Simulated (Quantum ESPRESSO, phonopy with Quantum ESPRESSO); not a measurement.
# BeSe (F-43m): phonons against volume

Wanted: mode Grüneisen parameters of BeSe and a free-energy fit over volumes.

Experimental results on record:
- bulk modulus 92 GPa near room temperature (given in “High-Throughput Prediction of Finite-Temperature Properties using the Quasi-Harmonic Approximation”, 2016, arXiv:1603.06924)

Method: DFT PBE, scalar-relativistic, plane waves, GBRV ultrasoft pseudopotentials, in Quantum ESPRESSO 7.5.

Most raw output is cut from this account.

The database entry behind the starting cell differs from later determinations by our own check (about 1.3 % short), so it need not match the best structure at ambient conditions.

## (1) The starting structure

It takes space group F-43m (No. 216, cubic). Conventional cell: a = 5.070 Å, b = 5.070 Å, c = 5.070 Å, α = 90.00°, β = 90.00°, γ = 90.00°. Nearest to Be lie 4 Se at 2.20 Å. Nearest to Se lie 4 Be at 2.20 Å. Farther neighbours and most contacts between anions are not listed.

## (2) Probe on a coarse mesh

Before spending time, one coarse run tells the gap and the pressure of the starting cell.

Input file probe.in:

```
&control
   calculation = 'scf'
   prefix = 'x'
   outdir = './tmp'
   pseudo_dir = './pseudo'
   tprnfor = .true.
   tstress = .true.
   verbosity = 'high'
/
&system
   ibrav = 0
   nat = 2
   ntyp = 2
   ecutwfc = 45.0
   ecutrho = 270.0
   occupations = 'smearing'
   smearing = 'gaussian'
   degauss = 0.01
/
&electrons
   conv_thr = 1.0d-07
   mixing_beta = 0.7
   electron_maxstep = 100
/
ATOMIC_SPECIES
 Be      9.0122  Be.upf
 Se     78.9710  Se.upf
CELL_PARAMETERS angstrom
     0.000000000    2.535000000    2.535000000
     2.535000000    0.000000000    2.535000000
     2.535000000    2.535000000    0.000000000
ATOMIC_POSITIONS crystal
 Be     0.000000000   0.000000000   0.000000000
 Se     0.250000000   0.250000000   0.250000000
K_POINTS automatic
 6 6 6 0 0 0
```

On the command line:

```bash
> OMP_NUM_THREADS=1 mpirun -n 8 pw.x -nk 8 -in probe.in > probe.out
```

Wall time 1.5 s (8 MPI ranks of Arm Neoverse V2, shared host).

A gap read on the k-mesh alone can miss the band edges.

This step gave:

* volume per atom: 16.29 Å³
* pressure: 5.637 GPa
* gap on the k-mesh: 2.523 eV

The start is under 5.6 GPa at this level and looks like an insulator or semiconductor on this mesh.

## (3) Relaxation

The vibrations must be taken about the equilibrium of this functional, not about the starting cell, so the structure is relaxed.

Input file relax.in:

```
&control
   calculation = 'vc-relax'
   prefix = 'x'
   outdir = './tmp'
   pseudo_dir = './pseudo'
   tprnfor = .true.
   tstress = .true.
   forc_conv_thr = 2.0d-05
   etot_conv_thr = 1.0d-07
   nstep = 40
/
&system
   ibrav = 0
   nat = 2
   ntyp = 2
   ecutwfc = 45.0
   ecutrho = 270.0
   occupations = 'fixed'
   nbnd = 7
/
&electrons
   conv_thr = 1.0d-11
   mixing_beta = 0.7
   electron_maxstep = 100
/
&ions
/
&cell
   press_conv_thr = 0.1
/
ATOMIC_SPECIES
 Be      9.0122  Be.upf
 Se     78.9710  Se.upf
CELL_PARAMETERS angstrom
     0.000000000    2.535000000    2.535000000
     2.535000000    0.000000000    2.535000000
     2.535000000    2.535000000    0.000000000
ATOMIC_POSITIONS crystal
 Be     0.000000000   0.000000000   0.000000000
 Se     0.250000000   0.250000000   0.250000000
K_POINTS automatic
 8 8 8 0 0 0
```

On the command line:

```bash
> OMP_NUM_THREADS=1 mpirun -n 8 pw.x -nk 8 -in relax.in > relax.out
```

Elapsed: 6.7 s, on 8 MPI ranks.

Step by step:

| step | energy less that of the first step (eV) | largest force (eV/Å) | volume (Å³) |
| --- | --- | --- | --- |
| 1 | 0.0000 | 0.0000 | 32.58 |
| 2 | -0.0246 | 0.0000 | 33.51 |
| 3 | -0.0356 | 0.0000 | 34.56 |
| 4 | -0.0358 | 0.0000 | 34.75 |
| 5 | -0.0358 | 0.0000 | 34.76 |
| 6 | -0.0364 | 0.0000 | 34.76 |

| conventional cell, symmetrised | before | after | change |
| --- | --- | --- | --- |
| a (Å) | 5.070 | 5.180 | +2.2 % |
| b (Å) | 5.070 | 5.180 | +2.2 % |
| c (Å) | 5.070 | 5.180 | +2.2 % |
| volume (Å³/atom) | 16.29 | 17.38 | +6.7 % |

The relaxed structure:

```xyz
2
Lattice="0.0000 2.5902 2.5902 2.5902 0.0000 2.5902 2.5902 2.5902 0.0000" Properties=species:S:1:pos:R:3 pbc="T T T"
Be    0.0000    0.0000    0.0000
Se    1.2951    1.2951    1.2951
```

This step gave:

| Item | Value |
| --- | --- |
| volume per atom | 17.38 Å³ |
| pressure | 0.02900 GPa |
| gap on the k-mesh | 2.669 eV |

After the last step pw.x solved the final cell once more on a basis chosen for it, which moves the energy without moving the atoms.

## (4) Self-consistent run

A tight ground state at this cell gives the energy of this member; its pressure is the stress at this cutoff, which can carry an offset from the finite basis.

Input file scf.in:

```
&control
   calculation = 'scf'
   prefix = 'x'
   outdir = './tmp'
   pseudo_dir = './pseudo'
   tprnfor = .true.
   tstress = .true.
/
&system
   ibrav = 0
   nat = 2
   ntyp = 2
   ecutwfc = 45.0
   ecutrho = 270.0
   occupations = 'fixed'
   nbnd = 7
/
&electrons
   conv_thr = 1.0d-12
   mixing_beta = 0.7
   electron_maxstep = 100
/
ATOMIC_SPECIES
 Be      9.0122  Be.upf
 Se     78.9710  Se.upf
CELL_PARAMETERS angstrom
     0.000000000    2.590217091    2.590217091
     2.590217091    0.000000000    2.590217091
     2.590217091    2.590217091    0.000000000
ATOMIC_POSITIONS crystal
 Be     0.000000000   0.000000000   0.000000000
 Se     0.250000000   0.250000000   0.250000000
K_POINTS automatic
 8 8 8 0 0 0
```

On the command line:

```bash
> OMP_NUM_THREADS=1 mpirun -n 8 pw.x -nk 8 -in scf.in > scf.out
```

It took 2.1 s on 8 MPI ranks.

On a basis chosen for the relaxed cell the pressure is 0.029 GPa, small enough for phonons.

## (5) Born charges and dielectric tensor

In a polar crystal the Born charges and ε∞ give the long-range dipole term that a finite supercell misses. They are those of this k-mesh and were not tested on a denser one; where the gap is small they converge slowly, and the LO modes with them.

Input file ph.in:

```
phonons
&inputph
   prefix = 'x'
   outdir = './tmp'
   fildyn = 'x.dyn'
   tr2_ph = 1.0d-18
   epsil = .true.
/
0.000000000 0.000000000 0.000000000
```

scf.in is that of step 4.

On the command line:

```bash
> OMP_NUM_THREADS=1 mpirun -n 8 ph.x -nk 8 -in ph.in > ph.out
```

Wall time 24 s (8 MPI ranks).

Numbers from this step:

```
Γ frequencies : 11, 11, 11, 493.9, 493.9, 493.9 cm⁻¹ (negative: imaginary)
Γ symmetry    : T_2 G_15 P_4 I+R, T_2 G_15 P_4 I+R, T_2 G_15 P_4 I+R, T_2 G_15 P_4 I+R, T_2 G_15 P_4 I+R, T_2 G_15 P_4 I+R
```

ε∞:

```
6.07 0.00 0.00
0.00 6.07 0.00
0.00 0.00 6.07
```

Born charge (rows field, columns displacement), before the sum rule (e), principal values of the symmetric part by kind of site:

| atom | atoms with these values | low | middle | high | mean |
| --- | --- | --- | --- | --- | --- |
| Be1 | 1 | 1.57 | 1.57 | 1.57 | 1.57 |
| Se2 | 1 | -1.58 | -1.58 | -1.58 | -1.58 |

In full for Se2:

```
-1.58  0.00  0.00
 0.00 -1.58  0.00
 0.00  0.00 -1.58
```

The Born charges sum to zero within 0.0045 e; the rest is removed before use. Acoustic frequencies in this log differ from zero by the error of the sum rule, which ph.x does not impose.

## (6) A displaced supercell

One atom (for the harmonic constants) or a pair of atoms (for the cubic ones) is moved by a few hundredths of an ångström; the forces on all atoms give a column of force constants. The threshold is tight because the forces are small.

System of this step: BeSe. It takes space group Cm (No. 8, monoclinic). Conventional cell: a = 12.689 Å, b = 7.326 Å, c = 7.326 Å, α = 90.00°, β = 125.26°, γ = 90.00°. Nearest to Be lie 4 Se at 2.24 to 2.26 Å. Nearest to Be lie 4 Se at 2.23 to 2.24 Å. Be has 4 Se at 2.24 Å nearest. Nearest to Be lie 4 Se at 2.24 Å. Nearest to Be lie 4 Se at 2.24 Å. Farther neighbours and most contacts between anions are not listed.

Input file disp-00002.in:

```
&control
   calculation = 'scf'
   prefix = 'x'
   outdir = './tmp'
   pseudo_dir = './pseudo'
   tprnfor = .true.
   disk_io = 'none'
/
&system
   ibrav = 0
   nat = 16
   ntyp = 2
   ecutwfc = 45.0
   ecutrho = 270.0
   occupations = 'fixed'
   nbnd = 42
/
&electrons
   conv_thr = 1.0d-11
   mixing_beta = 0.7
   electron_maxstep = 100
/
ATOMIC_SPECIES
 Be      9.0122  Be.upf
 Se     78.9710  Se.upf
CELL_PARAMETERS angstrom
     0.000000000    5.180434182    5.180434182
     5.180434182    0.000000000    5.180434182
     5.180434182    5.180434182    0.000000000
ATOMIC_POSITIONS crystal
 Be     0.000000000   0.000000000   0.000000000
 Be     0.500000000   0.000000000   0.000000000
 Be     0.000000000   0.500000000   0.000000000
 Be     0.500000000   0.500000000   0.000000000
 Be     0.000000000   0.000000000   0.500000000
 Be     0.500000000   0.000000000   0.500000000
 Be     0.000000000   0.500000000   0.500000000
 Be     0.500000000   0.500000000   0.500000000
 Se     0.127729913   0.125000000   0.125000000
 Se     0.625000000   0.125000000   0.125000000
 Se     0.125000000   0.625000000   0.125000000
 Se     0.625000000   0.625000000   0.125000000
 Se     0.125000000   0.125000000   0.625000000
 Se     0.625000000   0.125000000   0.625000000
 Se     0.125000000   0.625000000   0.625000000
 Se     0.625000000   0.625000000   0.625000000
K_POINTS automatic
 3 3 3 0 0 0
```

On the command line:

```bash
> OMP_NUM_THREADS=1 mpirun -n 4 pw.x -nk 4 -in disp-00002.in > disp-00002.out
```

It took 60 s on 4 MPI ranks; 4 min of CPU time.

Numbers from this step:

* gap on the k-mesh: 2.660 eV

Force by atom:

| atom | x (eV/Å) | y (eV/Å) | z (eV/Å) | size |
| --- | --- | --- | --- | --- |
| Be1 | 0.030 | 0.040 | 0.040 | 0.064 |
| Be2 | -0.034 | 0.043 | 0.043 | 0.070 |
| Be3 | 0.000 | 0.010 | 0.010 | 0.014 |
| Be4 | 0.000 | -0.001 | -0.001 | 0.001 |
| Be5 | 0.000 | 0.010 | 0.010 | 0.014 |
| Be6 | 0.000 | -0.001 | -0.001 | 0.001 |
| Be7 | -0.001 | 0.000 | 0.000 | 0.001 |
| Be8 | 0.000 | 0.000 | 0.000 | 0.000 |
| Se9 | 0.004 | -0.141 | -0.141 | 0.200 |
| Se10 | 0.000 | 0.024 | 0.024 | 0.034 |
| Se11 | 0.013 | -0.003 | 0.011 | 0.017 |
| Se12 | -0.013 | 0.011 | -0.003 | 0.017 |
| Se13 | 0.013 | 0.011 | -0.003 | 0.017 |
| Se14 | -0.013 | -0.003 | 0.011 | 0.017 |
| Se15 | 0.000 | -0.002 | -0.002 | 0.002 |
| Se16 | 0.000 | 0.000 | 0.000 | 0.000 |

At this level the gap is 2.66 eV on the k-mesh of the self-consistent run, which can miss the band edges.

## (7) A displaced supercell

disp-00001.in, as its differences from disp-00002.in of step 6:

```diff
@@ -30,3 +30,3 @@
 ATOMIC_POSITIONS crystal
- Be     0.000000000   0.000000000   0.000000000
+ Be     0.002729913   0.000000000   0.000000000
  Be     0.500000000   0.000000000   0.000000000
@@ -38,3 +38,3 @@
  Be     0.500000000   0.500000000   0.500000000
- Se     0.127729913   0.125000000   0.125000000
+ Se     0.125000000   0.125000000   0.125000000
  Se     0.625000000   0.125000000   0.125000000
```

On the command line:

```bash
> OMP_NUM_THREADS=1 mpirun -n 4 pw.x -nk 4 -in disp-00001.in > disp-00001.out
```

Wall time 63 s (4 MPI ranks).

## (8) Lattice dynamics at this volume, V/V0 1

This step: DFT PBE, scalar-relativistic, plane waves, GBRV ultrasoft pseudopotentials (phonopy with Quantum ESPRESSO 4.10.0 / 7.5).

Run time: 63 s. Hardware: 8 threads.

This step gave:

```yaml
point_group: -43m
highest_frequency: 596.6 cm⁻¹
debye_temperature_from_the_second_moment: 689 K
lowest_frequency_on_the_path: 0 cm⁻¹
zero_point_energy: 0.1198 eV/cell
gamma_frequencies: 0, 0, 0, 492.8, 492.8, 492.8 cm⁻¹ (negative: imaginary)
```

Phonopy, LO-TO term from ph.x's tensors. The phonon branches at the labelled points (cm⁻¹):

| point | branch 1 | branch 2 | branch 3 | branch 4 | branch 5 | branch 6 |
| --- | --- | --- | --- | --- | --- | --- |
| Γ | 0 | 0 | 0 | 493 | 493 | 561 |
| halfway | 95 | 95 | 157 | 469 | 469 | 578 |
| X | 140 | 140 | 217 | 442 | 442 | 597 |
| halfway | 137 | 152 | 213 | 446 | 452 | 586 |
| U | 130 | 173 | 203 | 454 | 477 | 558 |
| jump to K | 130 | 173 | 203 | 454 | 477 | 558 |
| halfway | 80 | 117 | 162 | 483 | 485 | 551 |
| Γ | 0 | 0 | 0 | 493 | 493 | 561 |
| halfway | 70 | 70 | 153 | 485 | 485 | 556 |
| L | 99 | 99 | 216 | 477 | 477 | 552 |
| halfway | 118 | 149 | 207 | 464 | 500 | 534 |
| W | 156 | 163 | 199 | 446 | 518 | 526 |
| halfway | 149 | 150 | 209 | 444 | 466 | 575 |
| X | 140 | 140 | 217 | 442 | 442 | 597 |

Harmonic. Thermo, by row:

| T (K) | F_vib (meV/atom) | S (J/mol-atom/K) | C_V (J/mol-atom/K) |
| --- | --- | --- | --- |
| 0 | 59.88 | 0 | 0 |
| 50 | 59.64 | 1.728 | 4.089 |
| 100 | 57.57 | 6.34 | 9.323 |
| 150 | 53.11 | 10.85 | 13.04 |
| 200 | 46.39 | 15.03 | 16.04 |
| 250 | 37.59 | 18.86 | 18.25 |
| 300 | 26.91 | 22.33 | 19.83 |
| 350 | 14.51 | 25.48 | 20.94 |
| 400 | 0.55 | 28.33 | 21.75 |
| 450 | -14.81 | 30.93 | 22.34 |
| 500 | -31.46 | 33.3 | 22.79 |
| 550 | -49.3 | 35.49 | 23.13 |
| 600 | -68.22 | 37.52 | 23.4 |
| 650 | -88.16 | 39.4 | 23.62 |
| 700 | -109 | 41.16 | 23.79 |
| 750 | -130.8 | 42.8 | 23.93 |
| 800 | -153.4 | 44.35 | 24.05 |
| 850 | -176.7 | 45.81 | 24.15 |
| 900 | -200.8 | 47.2 | 24.23 |
| 950 | -225.7 | 48.51 | 24.3 |
| 1000 | -251.1 | 49.76 | 24.36 |

The modes has structure finer than the step of the table below, so its rows give means over 25 cm⁻¹, whole bins alone (the curve runs from -10 to 624 cm⁻¹). Peaks (cm⁻¹: height): Be 480.6: 0.0483, 552.4: 0.0247; Se 129.6: 0.0254, 201.4: 0.0368.

Phonopy on the run's constants, 19x19x19 mesh, Gaussian sigma 4.5 cm⁻¹. Table of modes by wavenumber; means over each step; values in 1/cm⁻¹/cell:

| wavenumber (cm⁻¹) | Be | Se |
| --- | --- | --- |
| 25 | 7.4e-5 | 6.8e-4 |
| 50 | 2.8e-4 | 0.00262 |
| 75 | 7.3e-4 | 0.00717 |
| 100 | 0.00172 | 0.0187 |
| 125 | 0.00198 | 0.0245 |
| 150 | 0.00120 | 0.0196 |
| 175 | 5.1e-4 | 0.0122 |
| 200 | 2.6e-4 | 0.0251 |
| 225 | 1.0e-5 | 0.00262 |
| 250 | 0 | 0 |
| 275 | 0 | 0 |
| 300 | 0 | 0 |
| 325 | 0 | 0 |
| 350 | 0 | 0 |
| 375 | 0 | 0 |
| 400 | 0 | 0 |
| 425 | 2.4e-4 | 2.1e-5 |
| 450 | 0.0180 | 0.00150 |
| 475 | 0.0395 | 0.00336 |
| 500 | 0.0156 | 9.0e-4 |
| 525 | 0.00738 | 1.4e-4 |
| 550 | 0.0211 | 5.4e-4 |
| 575 | 0.0102 | 3.1e-4 |
| 600 | 0.00126 | 9.9e-6 |

No LO-TO term. Modes at Γ, with each element's share of the kinetic energy:

| mode | frequency (cm⁻¹) | symmetry | Be % | Se % |
| --- | --- | --- | --- | --- |
| 1 | 0.0 | T2 | 10 | 90 |
| 2 | 0.0 | T2 | 10 | 90 |
| 3 | 0.0 | T2 | 10 | 90 |
| 4 | 492.8 | T2 | 90 | 10 |
| 5 | 492.8 | T2 | 90 | 10 |
| 6 | 492.8 | T2 | 90 | 10 |

Displacements in mode 5 (492.8 cm⁻¹), the largest set to 1:
```
Be1  0.00  1.00 -0.63
Se2  0.00 -0.11  0.07
```

No mode is imaginary beyond numerical noise along the path.

The time given is that of the 2 pw.x runs on displaced cells behind this step.

## (9) Ground state at this cell, V/V0 1.015

This step: DFT PBE, scalar-relativistic, plane waves, GBRV ultrasoft pseudopotentials (Quantum ESPRESSO 7.5).

System of this step: BeSe. It takes space group F-43m (No. 216, cubic). The conventional cell has a = 5.206 Å, b = 5.206 Å, c = 5.206 Å, α = 90.00°, β = 90.00°, γ = 90.00°. Be has 4 Se at 2.25 Å nearest. Nearest to Se lie 4 Be at 2.25 Å. Farther neighbours and most contacts between anions are not listed.

scf.in, as its differences from that of step 5:

```diff
@@ -26,5 +26,5 @@
 CELL_PARAMETERS angstrom
-     0.000000000    2.590217091    2.590217091
-     2.590217091    0.000000000    2.590217091
-     2.590217091    2.590217091    0.000000000
+     0.000000000    2.603103955    2.603103955
+     2.603103955    0.000000000    2.603103955
+     2.603103955    2.603103955    0.000000000
 ATOMIC_POSITIONS crystal
```

On the command line:

```bash
> OMP_NUM_THREADS=1 mpirun -n 8 pw.x -nk 8 -in scf.in > scf.out
```

Wall time 2.2 s (8 MPI ranks); 17 s of CPU time.

At this level the gap is 2.70 eV on the k-mesh of the self-consistent run, which can miss the band edges.

## (10) Zone-centre response

ph.in is that of step 5.

scf.in is that of step 9.

On the command line:

```bash
> OMP_NUM_THREADS=1 mpirun -n 8 ph.x -nk 8 -in ph.in > ph.out
```

Wall time 24 s (8 MPI ranks); 3.2 min of CPU time.

The Born charges sum to zero within 0.0043 e; the rest is removed before use. Acoustic frequencies in this log differ from zero by the error of the sum rule, which ph.x does not impose.

## (11) A displaced supercell

System of this step: BeSe. It takes space group Cm (No. 8, monoclinic). Conventional cell: a = 12.753 Å, b = 7.363 Å, c = 7.363 Å, α = 90.00°, β = 125.26°, γ = 90.00°. Nearest to Be lie 4 Se at 2.24 to 2.27 Å. Be has 4 Se at 2.25 Å nearest. Nearest to Be lie 4 Se at 2.25 Å. Be has 4 Se at 2.25 Å nearest. Farther neighbours and most contacts between anions are not listed.

disp-00001.in, as its differences from that of step 7:

```diff
@@ -26,7 +26,7 @@
 CELL_PARAMETERS angstrom
-     0.000000000    5.180434182    5.180434182
-     5.180434182    0.000000000    5.180434182
-     5.180434182    5.180434182    0.000000000
+     0.000000000    5.206207911    5.206207911
+     5.206207911    0.000000000    5.206207911
+     5.206207911    5.206207911    0.000000000
 ATOMIC_POSITIONS crystal
- Be     0.002729913   0.000000000   0.000000000
+ Be     0.002716399   0.000000000   0.000000000
  Be     0.500000000   0.000000000   0.000000000
```

On the command line:

```bash
> OMP_NUM_THREADS=1 mpirun -n 4 pw.x -nk 4 -in disp-00001.in > disp-00001.out
```

Run time: 56 s. Hardware: 4 MPI ranks; 3.7 min of CPU time.

## (12) Phonons, V/V0 1.015

This step: DFT PBE, scalar-relativistic, plane waves, GBRV ultrasoft pseudopotentials (phonopy with Quantum ESPRESSO 4.10.0 / 7.5).

It took 56 s on 8 threads; 7.5 min of CPU time.

Phonopy, LO-TO term from ph.x's tensors. The phonon branches at the labelled points (cm⁻¹):

| point | branch 1 | branch 2 | branch 3 | branch 4 | branch 5 | branch 6 |
| --- | --- | --- | --- | --- | --- | --- |
| Γ | 0 | 0 | 0 | 482 | 482 | 553 |
| halfway | 95 | 95 | 154 | 458 | 458 | 570 |
| X | 140 | 140 | 213 | 430 | 430 | 588 |
| halfway | 138 | 152 | 209 | 433 | 440 | 577 |
| U | 130 | 172 | 200 | 442 | 466 | 548 |
| jump to K | 130 | 172 | 200 | 442 | 466 | 548 |
| halfway | 80 | 116 | 160 | 472 | 474 | 542 |
| Γ | 0 | 0 | 0 | 482 | 482 | 553 |
| halfway | 70 | 70 | 151 | 474 | 474 | 548 |
| L | 100 | 100 | 213 | 465 | 465 | 543 |
| halfway | 119 | 148 | 204 | 453 | 489 | 525 |
| W | 156 | 162 | 195 | 433 | 508 | 515 |
| halfway | 148 | 150 | 206 | 432 | 454 | 566 |
| X | 140 | 140 | 213 | 430 | 430 | 588 |

No mode is imaginary beyond numerical noise along the path. The highest zone-centre mode (no LO–TO term) moved by -2.1 % for a volume change of +1.5 %.

The time given is that of the 2 pw.x runs on displaced cells behind this step.

## (13) Ground state at this cell, V/V0 0.985

This step: DFT PBE, scalar-relativistic, plane waves, GBRV ultrasoft pseudopotentials (Quantum ESPRESSO 7.5).

System of this step: BeSe. Symmetry: F-43m, No. 216, cubic system. Conventional cell: a = 5.154 Å, b = 5.154 Å, c = 5.154 Å, α = 90.00°, β = 90.00°, γ = 90.00°. Nearest to Be lie 4 Se at 2.23 Å. Se has 4 Be at 2.23 Å nearest. Farther neighbours and most contacts between anions are not listed.

scf.in, as its differences from that of step 10:

```diff
@@ -26,5 +26,5 @@
 CELL_PARAMETERS angstrom
-     0.000000000    2.603103955    2.603103955
-     2.603103955    0.000000000    2.603103955
-     2.603103955    2.603103955    0.000000000
+     0.000000000    2.577200705    2.577200705
+     2.577200705    0.000000000    2.577200705
+     2.577200705    2.577200705    0.000000000
 ATOMIC_POSITIONS crystal
```

On the command line:

```bash
> OMP_NUM_THREADS=1 mpirun -n 8 pw.x -nk 8 -in scf.in > scf.out
```

Elapsed: 2.2 s, on 8 MPI ranks; 17 s of CPU time.

The run ends at a pressure of 1.20 GPa.

## (14) Zone-centre response

ph.in is that of step 10.

scf.in is that of step 13.

On the command line:

```bash
> OMP_NUM_THREADS=1 mpirun -n 8 ph.x -nk 8 -in ph.in > ph.out
```

Elapsed: 26 s, on 8 MPI ranks.

ε∞:

```
6.08 0.00 0.00
0.00 6.08 0.00
0.00 0.00 6.08
```

The Born charges sum to zero within 0.0049 e; the rest is removed before use. Acoustic frequencies in this log differ from zero by the error of the sum rule, which ph.x does not impose.

## (15) Forces on a displaced cell

System of this step: BeSe. Symmetry: Cm, No. 8, monoclinic system. Conventional cell: a = 12.626 Å, b = 7.289 Å, c = 7.289 Å, α = 90.00°, β = 125.26°, γ = 90.00°. Be has 4 Se at 2.22 to 2.25 Å nearest. Be has 4 Se at 2.23 Å nearest. Nearest to Be lie 4 Se at 2.23 Å. Be has 4 Se at 2.23 Å nearest. Farther neighbours and most contacts between anions are not listed.

disp-00001.in, as its differences from that of step 11:

```diff
@@ -26,7 +26,7 @@
 CELL_PARAMETERS angstrom
-     0.000000000    5.206207911    5.206207911
-     5.206207911    0.000000000    5.206207911
-     5.206207911    5.206207911    0.000000000
+     0.000000000    5.154401410    5.154401410
+     5.154401410    0.000000000    5.154401410
+     5.154401410    5.154401410    0.000000000
 ATOMIC_POSITIONS crystal
- Be     0.002716399   0.000000000   0.000000000
+ Be     0.002743701   0.000000000   0.000000000
  Be     0.500000000   0.000000000   0.000000000
```

On the command line:

```bash
> OMP_NUM_THREADS=1 mpirun -n 4 pw.x -nk 4 -in disp-00001.in > disp-00001.out
```

Wall time 59 s (4 MPI ranks); 3.9 min of CPU time.

(Part 1 of 3 ends here.)

[Logs are printed without paths, hosts, clocks, repeated set-up lines and the standing remarks that a program may print on its own settings, such as how far it seeks lower states.]

[Hosts, paths, dates, database ids (printed as entryN), source tags and the programs' standing remarks are cut or masked in the printed files.]

[A step with changed settings may run another functional than the one named; its input shows which.]

[Of the runs on displaced cells, only some may be shown.]
